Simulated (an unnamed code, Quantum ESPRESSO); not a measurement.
**ZnS (F-43m): third-order response**

Wanted: vibrational spectra of ZnS (F-43m) from linear and non-linear response.

Method: DFT LDA, scalar-relativistic, plane waves, PseudoDojo norm-conserving pseudopotentials, in Quantum ESPRESSO 8.0 development, patched.

**What experiment says.**

For ZnS, sphalerite (zinc blende) (untreated commercial multispectral-grade CVD/HIP polycrystalline window), “On the Surface Hardening of Zinc Sulfide Windows by Gallium Sulfide” (2024, pmc:11595366) gives, by powder X-ray diffraction: lattice constant a (cubic a, untreated; bracketed figure appears to be the next digit …) 5.411 Å [commercial polycrystalline ceramic window; bracketed digit ambiguous (next digit or …].

“Electronic, vibrational, and thermodynamic properties of ZnS (zincblende and rocksalt structure)” (2009, arxiv:0911.5022) quotes from earlier work for ZnS, zincblende (literature value, sample not described, 19 K): band gap (direct gap E0 at Gamma) 3.85 eV [literature value at 19 K; includes electron-phonon renormalization, which the paper puts …].

The database entry behind the starting cell differs from later determinations by our own check (about 0.1 % short), so it need not match the best structure at ambient conditions.

### Step 1. Set-up

The structure is cubic, space group F-43m (No. 216). The conventional cell has a = 5.404 Å, b = 5.404 Å, c = 5.404 Å, α = 90.00°, β = 90.00°, γ = 90.00°. Nearest to Zn lie 4 S at 2.34 Å. S has 4 Zn at 2.34 Å nearest. Farther neighbours and most contacts between anions are not listed.

Structure file:

```cif
data_structure
_symmetry_space_group_name_H-M 'F-43m'
_symmetry_Int_Tables_number 216
_cell_length_a 5.4040
_cell_length_b 5.4040
_cell_length_c 5.4040
_cell_angle_alpha 90.000
_cell_angle_beta 90.000
_cell_angle_gamma 90.000
_cell_volume 157.81
loop_
_atom_site_label
_atom_site_type_symbol
_atom_site_symmetry_multiplicity
_atom_site_Wyckoff_symbol
_atom_site_fract_x
_atom_site_fract_y
_atom_site_fract_z
_atom_site_occupancy
Zn1 Zn 4 d 0.25000 0.25000 0.75000 1
S1 S 4 a 0.00000 0.00000 0.00000 1
```

### Step 2. A probe with smearing

A cheap run with smearing and empty bands tells whether the crystal has a gap, which decides between fixed occupations and smearing later on.

Input file probe.in:

```
 &control
    calculation='scf',
    prefix='x',
    outdir='./tmp',
    pseudo_dir='./pseudo',
    tprnfor=.true.,
    tstress=.true.,
    verbosity='high',
 /
 &system
    ibrav=2,
    celldm(1)=10.21207998,
    nat=2,
    ntyp=2,
    ecutwfc=84.0,
    occupations='smearing',
    smearing='gaussian',
    degauss=0.01,
 /
 &electrons
    conv_thr=1.0d-07,
    mixing_beta=0.7,
    electron_maxstep=100,
 /
ATOMIC_SPECIES
 Zn     65.3800  Zn.upf
 S      32.0600  S.upf
ATOMIC_POSITIONS crystal
 Zn     0.250000000   0.250000000   0.250000000
 S      0.000000000   0.000000000   0.000000000
K_POINTS automatic
 6 6 6 0 0 0
```

Started as:

```bash
$ OMP_NUM_THREADS=1 mpirun -n 8 pw.x -nk 8 -in probe.in > probe.out
```

The program printed:

```text
[banners, grids, parts of the stress and lines that vanish by symmetry left out]
Program PWSCF v.8.0dev
     WARNING: in Zn.upf r*V + 2Z of the local potential grows by 2.5E-04 Ry bohr beyond 6 bohr.
     This is noise, and it is removed from  9.08 to  12.95 bohr, as mend_local_tail asks.
[...]
kinetic-energy cutoff     =      84.0000  Ry
     charge density cutoff     =     336.0000  Ry
     scf convergence threshold =      1.0E-07
[...]
Exchange-correlation= SLA-PW-NOGX-NOGC
                           (   1   4   0   0   0   0   0)
[...]
24 Sym. Ops. (no inversion) found
[...]
(     0          1          0      )
                  (     0          0          1      )
[...]
(  0.0000000  1.0000000  0.0000000 )
                  (  0.0000000  0.0000000  1.0000000 )
[...]
(  0.0000000  1.0000000  0.0000000 )
[...]
(    -1          0          1      )
                  (    -1          0          0      )
[...]
(  0.0000000  0.0000000  1.0000000 )
                  (  0.0000000 -1.0000000  0.0000000 )
[...]
number of k points=    16  Gaussian smearing, width (Ry)=  0.0100
[...]
End of self-consistent calculation
[...]
the Fermi energy is     8.2184 ev
!    total energy              =    -440.07894004 Ry
[...]
convergence has been achieved in   7 iterations
[...]
atom    1 type  1   force =     0.00000000    0.00000000    0.00000000
     atom    2 type  2   force =     0.00000000    0.00000000    0.00000000
[...]
Total force =     0.000000     Total SCF correction =     0.000000
[...]
total   stress  (Ry/bohr**3)                   (kbar)     P=      -45.70
[...]
XML data file, charge density, pseudopotentials, collected wavefunctions

   JOB DONE.
```

The job ended after 4.5 s (8 MPI ranks of Intel Xeon at 2.70GHz, shared host).

Numbers from this step:

```
volume per atom   : 19.73 Å³
pressure          : -4.57 GPa
gap on the k-mesh : 1.857 eV
```

A gap of 1.9 eV opens on this mesh, so the crystal is taken as an insulator; the start stands at -4.6 GPa.

### Step 3. Relaxation

Frequencies change by per cents with a per cent of volume, so the structure is first brought to rest at this level of theory.

Input file relax.in:

```
 &control
    calculation='vc-relax',
    prefix='x',
    outdir='./tmp',
    pseudo_dir='./pseudo',
    tprnfor=.true.,
    tstress=.true.,
    forc_conv_thr=2.0d-05,
    etot_conv_thr=1.0d-07,
    nstep=40,
 /
 &system
    ibrav=2,
    celldm(1)=10.21207998,
    nat=2,
    ntyp=2,
    ecutwfc=84.0,
    occupations='fixed',
    nbnd=15,
 /
 &electrons
    conv_thr=1.0d-11,
    mixing_beta=0.7,
    electron_maxstep=100,
 /
 &ions
 /
 &cell
    press_conv_thr=0.2,
 /
ATOMIC_SPECIES
 Zn     65.3800  Zn.upf
 S      32.0600  S.upf
ATOMIC_POSITIONS crystal
 Zn     0.250000000   0.250000000   0.250000000
 S      0.000000000   0.000000000   0.000000000
K_POINTS automatic
 10 10 10 0 0 0
```

Started as:

```bash
$ OMP_NUM_THREADS=1 mpirun -n 8 pw.x -nk 8 -in relax.in > relax.out
```

The program printed:

```text
[banners, grids, parts of the stress and lines that vanish by symmetry left out]
[banner, memory and clock lines left out]
Program PWSCF v.8.0dev

[...]
kinetic-energy cutoff     =      84.0000  Ry
     charge density cutoff     =     336.0000  Ry
     scf convergence threshold =      1.0E-11
[...]
energy convergence thresh.=      1.0E-07
     force convergence thresh. =      2.0E-05
     press convergence thresh. =      2.0E-01
     Exchange-correlation= SLA-PW-NOGX-NOGC
                           (   1   4   0   0   0   0   0)
[...]
24 Sym. Ops. (no inversion) found
[...]
number of k points=    47
[...]
End of self-consistent calculation
[...]
highest occupied, lowest unoccupied level (ev):     7.0302    8.8888
!    total energy              =    -440.07921911 Ry
[...]
convergence has been achieved in  10 iterations
[...]
atom    1 type  1   force =     0.00000000    0.00000000    0.00000000
     atom    2 type  2   force =     0.00000000    0.00000000    0.00000000
     Total force =     0.000000     Total SCF correction =     0.000000
[...]
total   stress  (Ry/bohr**3)                   (kbar)     P=      -46.20
[...]
number of bfgs steps    =   0
[...]
CELL_PARAMETERS (alat= 10.21207998)
[...]
ATOMIC_POSITIONS (crystal)
Zn               0.2500000000        0.2500000000        0.2500000000
S                0.0000000000        0.0000000000        0.0000000000
[...]
New effective cutoffs (rho, wfc):  339.96   85.33
[...]
End of self-consistent calculation
[...]
highest occupied, lowest unoccupied level (ev):     7.3781    9.3405
!    total energy              =    -440.08083577 Ry
[...]
convergence has been achieved in   8 iterations
[...]
atom    1 type  1   force =     0.00000000    0.00000000    0.00000000
     atom    2 type  2   force =     0.00000000    0.00000000    0.00000000
     Total force =     0.000000     Total SCF correction =     0.000000
[...]
total   stress  (Ry/bohr**3)                   (kbar)     P=      -29.87
[...]
number of bfgs steps    =   1
[...]
CELL_PARAMETERS (alat= 10.21207998)
[...]
ATOMIC_POSITIONS (crystal)
Zn               0.2500000000        0.2500000000        0.2500000000
S                0.0000000000        0.0000000000        0.0000000000
[...]
New effective cutoffs (rho, wfc):  348.18   87.39
[...]
End of self-consistent calculation
[...]
highest occupied, lowest unoccupied level (ev):     7.9231   10.0454
!    total energy              =    -440.08183995 Ry
[...]
convergence has been achieved in   8 iterations
[...]
atom    1 type  1   force =     0.00000000    0.00000000   -0.00000000
     atom    2 type  2   force =     0.00000000   -0.00000000    0.00000000
     Total force =     0.000000     Total SCF correction =     0.000000
[...]
total   stress  (Ry/bohr**3)                   (kbar)     P=       -1.47
[...]
number of bfgs steps    =   2
[...]
CELL_PARAMETERS (alat= 10.21207998)
[...]
ATOMIC_POSITIONS (crystal)
[...]
New effective cutoffs (rho, wfc):  348.60   87.50
[...]
End of self-consistent calculation
[...]
highest occupied, lowest unoccupied level (ev):     7.9515   10.0820
!    total energy              =    -440.08184210 Ry
[...]
convergence has been achieved in   7 iterations
[...]
atom    1 type  1   force =     0.00000000    0.00000000   -0.00000000
     atom    2 type  2   force =     0.00000000    0.00000000    0.00000000
     Total force =     0.000000     Total SCF correction =     0.000000
[...]
total   stress  (Ry/bohr**3)                   (kbar)     P=        0.10
[...]
number of bfgs steps    =   3
[...]
CELL_PARAMETERS (alat= 10.21207998)
[...]
ATOMIC_POSITIONS (crystal)
[...]
New effective cutoffs (rho, wfc):  348.58   87.49
[...]
End of self-consistent calculation
[...]
highest occupied, lowest unoccupied level (ev):     7.9498   10.0797
!    total energy              =    -440.08184210 Ry
[...]
convergence has been achieved in   5 iterations
[...]
atom    1 type  1   force =     0.00000000    0.00000000   -0.00000000
     atom    2 type  2   force =     0.00000000    0.00000000    0.00000000
     Total force =     0.000000     Total SCF correction =     0.000000
[...]
total   stress  (Ry/bohr**3)                   (kbar)     P=       -0.00
[...]
bfgs converged in   5 scf cycles and   4 bfgs steps
[...]
End of BFGS Geometry Optimization
     Final enthalpy           =    -440.0818421049 Ry
     File ./tmp/x.bfgs deleted, as requested
[...]
CELL_PARAMETERS (alat= 10.21207998)
[...]
ATOMIC_POSITIONS (crystal)
Zn               0.2500000000        0.2500000000        0.2500000000
S                0.0000000000       -0.0000000000       -0.0000000000
[...]
Final scf calculation at the relaxed structure.
[...]
kinetic-energy cutoff     =      84.0000  Ry
     charge density cutoff     =     336.0000  Ry
     scf convergence threshold =      1.0E-13
[...]
press convergence thresh. =      2.0E-01
     Exchange-correlation= SLA-PW-NOGX-NOGC
                           (   1   4   0   0   0   0   0)
[...]
24 Sym. Ops. (no inversion) found
[...]
number of k points=    47
[...]
End of self-consistent calculation
[...]
highest occupied, lowest unoccupied level (ev):     7.9498   10.0797
!    total energy              =    -440.08184037 Ry
[...]
convergence has been achieved in  12 iterations
[...]
atom    1 type  1   force =     0.00000000    0.00000000    0.00000000
     atom    2 type  2   force =     0.00000000    0.00000000   -0.00000000
     Total force =     0.000000     Total SCF correction =     0.000000
[...]
total   stress  (Ry/bohr**3)                   (kbar)     P=        0.00
[...]
XML data file, charge density, pseudopotentials, collected wavefunctions
```

Run time: 48 s. Hardware: 8 MPI ranks.

Step by step:

```csv
step,energy less that of the first step (eV),largest force (eV/Å),pressure (GPa),volume (Å³)
1,0.0000,0.0000,-4.62,39.45
2,-0.0220,0.0000,-2.99,38.53
3,-0.0357,0.0000,-0.15,37.18
4,-0.0357,0.0000,0.01,37.11
5,-0.0357,0.0000,0.00,37.11
6,-0.0357,0.0000,0.00,37.11
```

```
conventional cell, symmetrised  before  after  change
                         a (Å)   5.404  5.295  -2.0 %
                         b (Å)   5.404  5.295  -2.0 %
                         c (Å)   5.404  5.295  -2.0 %
              volume (Å³/atom)   19.73  18.56  -5.9 %
```

Final coordinates:

```xyz
2
Lattice="-2.6475 0.0000 2.6475 0.0000 2.6475 2.6475 -2.6475 2.6475 0.0000" Properties=species:S:1:pos:R:3 pbc="T T T"
Zn   -1.3237    1.3237    1.3237
S     0.0000    0.0000    0.0000
```

The last row of the table of steps is pw.x's closing run on a basis chosen anew for the final cell, so its energy can jump.

This step gave:

```
volume per atom   : 18.56 Å³
pressure          : 0 GPa
gap on the k-mesh : 2.130 eV
```

The volume changes by -5.9 % from the cell with which this run began.

### Step 4. Ground state

Perturbation theory inherits every error of the wavefunctions, so the threshold is set near the limit of the arithmetic. With a gap, occupations are fixed, which also allows the response to an electric field.

Input file scf.in:

```
 &control
    calculation='scf',
    prefix='x',
    outdir='./tmp',
    pseudo_dir='./pseudo',
    tprnfor=.true.,
    tstress=.true.,
 /
 &system
    ibrav=2,
    celldm(1)=10.00592427,
    nat=2,
    ntyp=2,
    ecutwfc=84.0,
    occupations='fixed',
    nbnd=15,
 /
 &electrons
    conv_thr=1.0d-12,
    mixing_beta=0.7,
    electron_maxstep=100,
 /
ATOMIC_SPECIES
 Zn     65.3800  Zn.upf
 S      32.0600  S.upf
ATOMIC_POSITIONS crystal
 Zn     0.250000000   0.250000000   0.250000000
 S      0.000000000   0.000000000   0.000000000
K_POINTS automatic
 12 12 12 0 0 0
```

Started as:

```bash
$ OMP_NUM_THREADS=1 mpirun -n 8 pw.x -nk 8 -in scf.in > scf.out
```

The program printed:

```text
[banners, grids, parts of the stress and lines that vanish by symmetry left out]
[banner, memory and clock lines left out]
Program PWSCF v.8.0dev

[...]
kinetic-energy cutoff     =      84.0000  Ry
     charge density cutoff     =     336.0000  Ry
     scf convergence threshold =      1.0E-12
[...]
Exchange-correlation= SLA-PW-NOGX-NOGC
                           (   1   4   0   0   0   0   0)
[...]
24 Sym. Ops. (no inversion) found
[...]
number of k points=    72
[...]
End of self-consistent calculation
[...]
highest occupied, lowest unoccupied level (ev):     7.9497   10.0797
!    total energy              =    -440.08184362 Ry
[...]
convergence has been achieved in  11 iterations
[...]
atom    1 type  1   force =    -0.00000000   -0.00000000    0.00000000
     atom    2 type  2   force =     0.00000000   -0.00000000    0.00000000
     Total force =     0.000000     Total SCF correction =     0.000000
[...]
total   stress  (Ry/bohr**3)                   (kbar)     P=        0.01
[...]
XML data file, charge density, pseudopotentials, collected wavefunctions
```

The job ended after 15 s (8 MPI ranks; 1.9 min of CPU time).

Read from the output:

```yaml
pressure: 0.001 GPa
```

The cell stands at 0.001 GPa, close enough for phonons.

[end of part 1 of 3]

[Host names and launcher messages were left out of these logs when they were recorded.]

[Logs are printed without paths, hosts, clocks, repeated set-up lines and the standing remarks that a program may print on its own settings, such as how far it seeks lower states.]

[Hosts, paths, dates, database ids (printed as entryN), source tags and the programs' standing remarks are cut or masked in the printed files.]
